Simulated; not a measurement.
# Quasiparticle gap of CaS (Oldhamite), part 2 of 2

Aim: the quasiparticle gap of CaS (Oldhamite), starting from PBE.

PBE, then G0W0 on it, plane waves, PAW. Known limits of the many-body steps: finite bands, screening cutoff and k mesh; no spin-orbit coupling in G0W0.

So far. Step 2 (The PBE band structure): Over mesh and path the gap is 2.350 eV, from k = Γ to k = (0.500, 0.000, 0.500). The least direct gap found is 3.160 eV, at k = (0.500, 0.000, 0.500).

The database entry behind the starting cell differs from later determinations by our own check (0.1 to 0.3 % short, probably kX units), so it need not match the best structure at ambient conditions.

In doubt: masses and optical values from hybrid runs of this build are listed as unsure (in some of the runs), which bears on the screening that GW takes from such a start.

## 3. G0W0 on the 6×6×6 mesh

G0W0 replaces the xc potential by a self-energy built once from the orbitals of the start. Levels are corrected in the window of bands that the input names, at points of the mesh.

This step: G0W0 on PBE, plane waves, PAW; PAW set soft_1.

input.yaml

```yaml
crystal:
  lattice:
    - [0.0, 2.843, 2.843]
    - [2.843, 0.0, 2.843]
    - [2.843, 2.843, 0.0]
  atoms:
    - { symbol: Ca, position: [0.0, 0.0, 0.0] }
    - { symbol: S, position: [0.5, 0.5, 0.5] }
kpoints:
  mp_grid: { grid: [6, 6, 6] }
hamiltonian:
  xc: pbe
  pseudopotentials: { kind: paw, paw: { folder: soft_1 } }
scf:
  occupations: { method: fixed }
gw:
  n_empty_bands: 295
  ecut_chi: 200.0
  qp_bands: [v2, c2]
  qp_kpoints: band_edges
  screening: { model: contour_deformation }
```

On the command line:

```bash
$ dft run input.yaml --threads 24 --pin off --max-ram 82944MiB --backend cuda --events-out ev --progress --plain --runs-dir out --devices 1 --max-vram 78GiB
```

Numbers of over 12 decimals in the logs are rounded to 6 here.

The log of the run:

```text
GPUs: using 1 of 1 available (devices: 1).
[...]
GPU FFT provider: cuFFT
GPU libraries: cuBLAS 13.8.1, cuFFT 12.4.0, cuSOLVER 12.3.2
[...]
Crystal: 2 atoms, lattice volume = 45.958 Å³
Basis set: ecut = 420 eV, 893 PW (Γ)
Bands: 12, of which v1, the nominal top of the filled ones, is band 8 counted from 1 (7 counted from 0)
Symmetry: 48 space group operations
[...]
k-points: 16 of 216
[...]
GPU buffer pool allocated for 19683 grid points (all kernels)
[...]
SCF iter   1: F=—  HF=-2723.533060 eV  |F-HF|=—  |Δ(HF+E_count)|=         —  Δρ=3.62e-2  dr2=8.05e-1  ethr=3.10e-3  ⟨swp⟩=4.2  Hψ=1094  notcnv=0  defer=10
[...]
SCF iter   7: F=-2723.262121 eV  HF=-2723.262121 eV  |F-HF|=1.56e-8  |Δ(HF+E_count)|=   3.50e-7  Δρ=5.00e-6  dr2=1.74e-8  ethr=6.25e-10  ⟨swp⟩=4.2  Hψ=1221  notcnv=0
SCF 1 converged in 7 iterations: F = -2723.262121 eV  dr2 = 1.74e-8
[...]
NSCF: frozen V_eff on 16 k-points, pencils in batches of 32, up to order 48
the band table was solved once the SCF had ended and its energy, with any forces and stress, was formed, with the checks that follow a solve (1301 applications of the Hamiltonian). They found nothing against the state; the energy, forces and stress were not computed again (output.eigenvalues in the input reference)
[...]
NSCF: frozen V_eff on 16 k-points
G₀W₀ screening: q 1/16
[... further progress lines ...]
[...]
SCF converged after 7 iterations
Free energy (F): -2723.262121 eV
[...]
Internal energy: -2723.262121 eV  (E = F + TS)
E sigma→0 (E₀):  -2723.262121 eV
Fermi energy:    6.033850 eV
[...]
--- Band table (eV; the first three rows and the last of 16) ---
  k-point 0: bands = [... 4 lower, -5.3019, 6.0338, 6.0338, 6.0338, 10.1955, 10.1955, 10.1955, 10.2170]
  k-point 1: bands = [... 4 lower, -5.1150, 4.9879, 5.6647, 5.6647, 10.2108, 10.5855, 10.5855, 11.4424]
  k-point 2: bands = [... 4 lower, -4.7095, 3.5364, 5.1018, 5.1018, 10.5744, 11.5183, 11.5183, 12.7268]
  k-point 15: bands = [... 4 lower, -4.5869, 3.9666, 4.6238, 4.6470, 9.7036, 11.9419, 11.9484, 12.5720]
--- G₀W₀: contour deformation, 7 samples at zero and on the imaginary axis and 2 off it, 216 q-points, 295 empty bands' worth ---
  eigenvalues of the whole cell's RPA ε∞ on this k-mesh (on a slab, of 1 + 4πα/V) = 4.7029, 4.7029, 4.7029; static W/v taken at q = 0 is 0.212633
  bands read: the sum over 303 bands ends inside a degenerate multiplet in 1 slot, whose members it reads at an even weight; the widest, k=0: bands 302 to 304 (counted from 1) at 2/3 each
  gw.qp_kpoints: band_edges: 11 of 16 stored k-points solved, in 2 passes; an edge of the gap read off the rows below is read off those points alone
    valence top: of the k-points left out ik 8 came nearest to being solved in a further pass, in band 8 (counted from 1, as in the quasiparticle table): it holds the edge there only if its correction is more favourable than any solved in that band by at least 0.687 eV; those differ by 0.120 eV
    conduction bottom: of the k-points left out ik 13 came nearest to being solved in a further pass, in band 9 (counted from 1, as in the quasiparticle table): it holds the edge there only if its correction is more favourable than any solved in that band by at least 1.101 eV; those differ by 0.950 eV
    ik  band        ε_KS         Σx   Σc(E_QP)       V_xc       Z   E_QP_lin       E_QP  E_QP is
     0     7      6.0338   -18.0714     1.7942   -15.1804  0.7652     4.9204     4.9371  root
     0     8      6.0338   -18.0714     1.7942   -15.1804  0.7652     4.9204     4.9371  root
     0     9     10.1955    -6.6373    -4.8786   -12.7104  0.7867    11.4132    11.3900  root
     0    10     10.1955    -6.6373    -4.8786   -12.7104  0.7867    11.4132    11.3900  root
     1     7      5.6647   -17.6912     1.8398   -14.7916  0.7629     4.5884     4.6050  root
     1     8      5.6647   -17.6912     1.8398   -14.7916  0.7629     4.5884     4.6050  root
     1     9     10.2108    -6.4166    -4.6492   -12.0129  0.7911    11.1714    11.1578  root
     1    10     10.5855    -6.8477    -5.0537   -13.1628  0.7815    11.8751    11.8469  root
     2     7      5.1018   -17.4066     2.0196   -14.3380  0.7571     4.0346     4.0529  root
     2     8      5.1018   -17.4066     2.0196   -14.3380  0.7571     4.0346     4.0529  root
     2     9     10.5744    -6.0564    -4.4886   -11.2861  0.7926    11.3238    11.3155  root
     2    10     11.5183    -7.3444    -5.5730   -14.3720  0.7657    13.0203    12.9729  root
     3     7      4.8715   -17.3517     2.1156   -14.1832  0.7542     3.7991     3.8186  root
     3     8      4.8715   -17.3517     2.1156   -14.1832  0.7542     3.7991     3.8186  root
     3     9     11.2566    -5.1842    -4.0214    -9.4502  0.8010    11.5020    11.5012  root
     3    10     12.1094    -8.1130    -5.9097   -15.4975  0.7493    13.6420    13.5842  root
     4     7      5.7173   -17.7549     1.8634   -14.7915  0.7637     4.5995     4.6173  root
     4     8      5.7173   -17.7549     1.8634   -14.7915  0.7637     4.5995     4.6173  root
     4     9      9.6086    -6.1743    -4.5632   -11.7427  0.7942    10.6283    10.6138  root
     4    10     10.8211    -7.3366    -4.5193   -12.5973  0.7938    11.5700    11.5625  root
     5     7      5.1281   -17.3223     2.0185   -14.2167  0.7588     4.0216     4.0411  root
     5     8      5.3209   -17.5640     1.9858   -14.4852  0.7601     4.2089     4.2279  root
     5     9      9.6948    -6.3324    -4.4920   -11.7466  0.7933    10.6291    10.6170  root
     5    10     11.5947    -8.2271    -5.3186   -15.0726  0.7737    13.1660    13.1217  root
     9     7      5.3405   -17.7257     2.0457   -14.5356  0.7604     4.1752     4.1961  root
     9     8      5.3405   -17.7257     2.0457   -14.5356  0.7604     4.1752     4.1961  root
     9     9      8.7349    -5.8074    -4.1758   -10.7867  0.8023     9.5463     9.5384  root
     9    10     11.4018    -8.6170    -5.2510   -15.4757  0.7772    13.0556    13.0094  root
    10     7      4.7156   -17.1644     2.2088   -13.8039  0.7553     3.5396     3.5639  root
    10     8      5.1288   -17.6730     2.1162   -14.4226  0.7578     3.9732     3.9946  root
    10     9      9.1423    -6.2482    -4.2473   -11.3018  0.7977     9.9569     9.9486  root
    10    10     12.0383    -8.8746    -5.4877   -16.0044  0.7686    13.7348    13.6804  root
    12     7      5.2242   -17.8041     2.1244   -14.5105  0.7590     4.0326     4.0551  root
    12     8      5.2242   -17.8041     2.1244   -14.5105  0.7590     4.0326     4.0551  root
    12     9      8.3835    -5.7296    -4.0350   -10.5038  0.8048     9.1290     9.1227  root
    12    10     11.6352    -8.7986    -5.3921   -15.8651  0.7736    13.3622    13.3095  root
    14     7      4.3829   -17.0804     2.3710   -13.5421  0.7514     3.1881     3.2156  root
    14     8      4.7876   -17.4166     2.2055   -14.0995  0.7537     3.6536     3.6760  root
    14     9     10.9343    -7.0415    -4.9690   -13.0928  0.7772    12.0382    12.0165  root
    14    10     11.0583    -7.0161    -5.0964   -13.2534  0.7745    12.2243    12.1992  root
    15     7      4.6238   -17.0991     2.2537   -13.6784  0.7552     3.4313     3.4568  root
    15     8      4.6470   -17.2908     2.2527   -13.8980  0.7524     3.4823     3.5069  root
    15     9      9.7036    -6.6787    -4.4365   -11.9905  0.7909    10.5898    10.5789  root
    15    10     11.9419    -7.9904    -5.1644   -14.4947  0.7786    13.3137    13.2817  root
```

It took 5.8 s on 1 × NVIDIA GB200 (shared by 2 runs) with 24 threads of Arm Neoverse V2, shared host; peak memory 1.3 GiB.

Numbers from this step:

```
bands summed                                    : 303
RPA ε∞ on this mesh (eigenvalues)               : 4.703, 4.703, 4.703
plane waves in the screening matrix             : 283
q-points in the mesh                            : 216
G0W0 gap over the corrected points              : 4.186 eV
k of the valence top                            : 0, 0, 0
k of the conduction bottom                      : 0, -0.5, -0.5
starting gap on the mesh                        : 2.350 eV
Z at the valence top                            : 0.7652
Z at the conduction bottom                      : 0.8048
least direct G0W0 gap over the corrected points : 5.068 eV
```

Over 11 of 16 irreducible mesh points the G0W0 gap is 4.186 eV, from k = Γ to k = (0.000, -0.500, -0.500). The PBE gap of this run on the mesh is 2.350 eV. The two states that bound the G0W0 gap lie that far apart at the start, so the correction of the gap is 4.186 − 2.350 = +1.836 eV. The start of this run differs from the step before in mesh (8×8×8 and 6×6×6).

Labels follow the order of the start: v1 is the top filled band, c1 the lowest empty one; levels that stay degenerate share a row, the window can cut a multiplet, doubted levels are not marked in this list, bands outside the window were not corrected, and the list may be a part of the corrected levels. Levels before and after the correction, in eV, zero at the valence-band top of each column:

```
           conduction bottom  valence top
Kohn-Sham               2.35         0.00
     G0W0               4.19         0.00
```

```
                         level  occupation  energy (eV)
Kohn-Sham              Γ v2-v1           2        0.000
Kohn-Sham              Γ c1-c2           0        4.162
Kohn-Sham  (0 -0.5 -0.5) v2-v1           2       -0.810
Kohn-Sham     (0 -0.5 -0.5) c1           0        2.350
Kohn-Sham     (0 -0.5 -0.5) c2           0        5.601
     G0W0              Γ v2-v1           2        0.000
     G0W0              Γ c1-c2           0        6.453
     G0W0  (0 -0.5 -0.5) v2-v1           2       -0.882
     G0W0     (0 -0.5 -0.5) c1           0        4.186
     G0W0     (0 -0.5 -0.5) c2           0        8.372
```

The parts of the quasiparticle energy for the two states that bound the G0W0 gap, in eV on the run's own scale (QP = start + Σx + Σc − Vxc, with Σc at the quasiparticle energy):

```
             edge                        k  band  start       Σx      Σc      Vxc      Z     QP
      valence top                        Γ     7  6.034  −18.071   1.794  −15.180  0.765  4.937
conduction bottom  (0.000, -0.500, -0.500)     9  8.383   −5.730  −4.035  −10.504  0.805  9.123
```

## 4. The runs together

Each gap is the least one over the points named; times are wall times on shared hosts, not benchmarks. A G0W0 time includes the run's own self-consistent start. Rows marked * are further runs, not shown as steps, whose inputs differ from the G0W0 step on the same start in the columns given; solver thresholds can differ too. Symmetry makes (0.500, 0.000, 0.500) and (0.000, -0.500, -0.500) one point.

```
    level   mesh       files, cutoff    bands summed, screening                            points  gap (eV)  valence top        conduction bottom  least direct gap (eV)   time
      PBE  8×8×8  soft_1 PAW, 420 eV                          -                     mesh and path     2.350            Γ    (0.500, 0.000, 0.500)                  3.160  1.8 s
G0W0@PBE*  6×6×6  soft_1 PAW, 420 eV                  56, 60 eV  11 of 16 irreducible mesh points     3.882            Γ  (0.000, -0.500, -0.500)                  4.827  3.6 s
G0W0@PBE*  6×6×6  soft_1 PAW, 420 eV                145, 120 eV  11 of 16 irreducible mesh points     4.077            Γ  (0.000, -0.500, -0.500)                  4.980  4.2 s
 G0W0@PBE  6×6×6  soft_1 PAW, 420 eV                303, 200 eV  11 of 16 irreducible mesh points     4.186            Γ  (0.000, -0.500, -0.500)                  5.068  5.8 s
G0W0@PBE*  4×4×4  soft_1 PAW, 420 eV                145, 120 eV    6 of 8 irreducible mesh points     4.052            Γ  (0.000, -0.500, -0.500)                  4.953    2 s
G0W0@PBE*  6×6×6  soft_1 PAW, 420 eV  145, 120 eV, plasmon pole  11 of 16 irreducible mesh points     4.056            Γ  (0.000, -0.500, -0.500)                  4.980  4.7 s
```

## 5. Summary of results

- PBE gap over mesh and path: 2.350 eV, from k = Γ to k = (0.500, 0.000, 0.500)
- G0W0@PBE gap over 11 of 16 irreducible mesh points: 4.186 eV, from k = Γ to k = (0.000, -0.500, -0.500)
- GW settings: 6×6×6 mesh, 295 empty bands, screening to 200 eV, PAW set soft_1 files
- known limits: finite bands, screening cutoff and k mesh; no spin-orbit coupling in G0W0

What this shows: Over 11 of 16 irreducible mesh points the G0W0 gap is 4.186 eV, from k = Γ to k = (0.000, -0.500, -0.500). The PBE gap of this run on the mesh is 2.350 eV. The two states that bound the G0W0 gap lie that far apart at the start, so the correction of the gap is 4.186 − 2.350 = +1.836 eV. The valence state moves by 4.937 − 6.034 = −1.097 eV and the conduction state by 9.123 − 8.383 = +0.740 eV, on the run's own scale; with 56 bands the edge states move by −0.552 and +0.980 eV, so the split between the edges depends on the bands and cutoff. Both edges that PBE shows over mesh and path lie at k points where levels were corrected. Levels at other points were not corrected, so a lower G0W0 gap elsewhere in the zone is not ruled out. From 56 bands and 60 eV to 303 bands and 200 eV the gap moves by 4.186 − 3.882 = +0.304 eV (rung by rung 3.882, 4.077, 4.186 eV); bands and screening cutoff rise together, so their parts are not told apart. A line in one over the bands through the two highest rungs gives 4.186 + (4.186 − 4.077) × 145 / (303 − 145) = 4.286 eV, and through the pair below 4.077 + (4.077 − 3.882) × 56 / (145 − 56) = 4.200 eV. The two differ by 0.086 eV, not under the 0.030 eV asked, so the law does not hold well over these rungs and the limit is not known. With the 4×4×4 mesh in place of the 6×6×6 mesh and all else as in the G0W0@PBE row with 145 bands, the gap differs by 4.052 − 4.077 = −0.025 eV, and that of the start by 2.342 − 2.350 = −0.008 eV. With the plasmon pole model in place of the contour deformation model and all else as in the G0W0@PBE row with 145 bands, the gap differs by 4.056 − 4.077 = −0.021 eV. G0W0 on other starts in this series, not shown as steps and not all at these settings: 4.497 eV on HSE06 (6×6×6, soft_1 PAW, 145 bands, 120 eV) and 3.989 eV on LDA (6×6×6, soft_1 PAW, 145 bands, 120 eV). The G0W0 runs are scalar-relativistic. G0W0@PBE runs of this series with other atomic data on the same mesh, not shown as steps, give 4.019 eV (hard PAW, 520 eV, 145 bands, screening to 120 eV; the table's row with the same empty bands and screening cutoff has 4.077 eV); where bands and cutoffs differ too, the part of the files is not isolated.

[Paths, hosts, dates, memory and timing lines, banners, echoed tables and standing remarks are left out of the program output.]

[Logs are printed without paths, hosts, clocks, repeated set-up lines and the standing remarks that a program may print on its own settings, such as how far it seeks lower states.]

[Runs of the session that timed out or met a known fault of the program may be left out.]

[Cells called generated may have been cut or substituted from an entry of the Crystallography Open Database or the Materials Project.]

[Hosts, paths, dates, database ids (printed as entryN), source tags and the programs' standing remarks are cut or masked in the printed files.]

[Where an RPA ε∞ is given, it is that of the G0W0 mesh and is not shown converged in it. Names of k-points follow the symmetry that the program found, which can be lower than the space group named. Band edges on a path are those of the sampled points; other points can move an edge, and change direct to indirect where valleys lie close.]

[Hybrid gaps are those of their k-mesh and are not shown converged in it.]
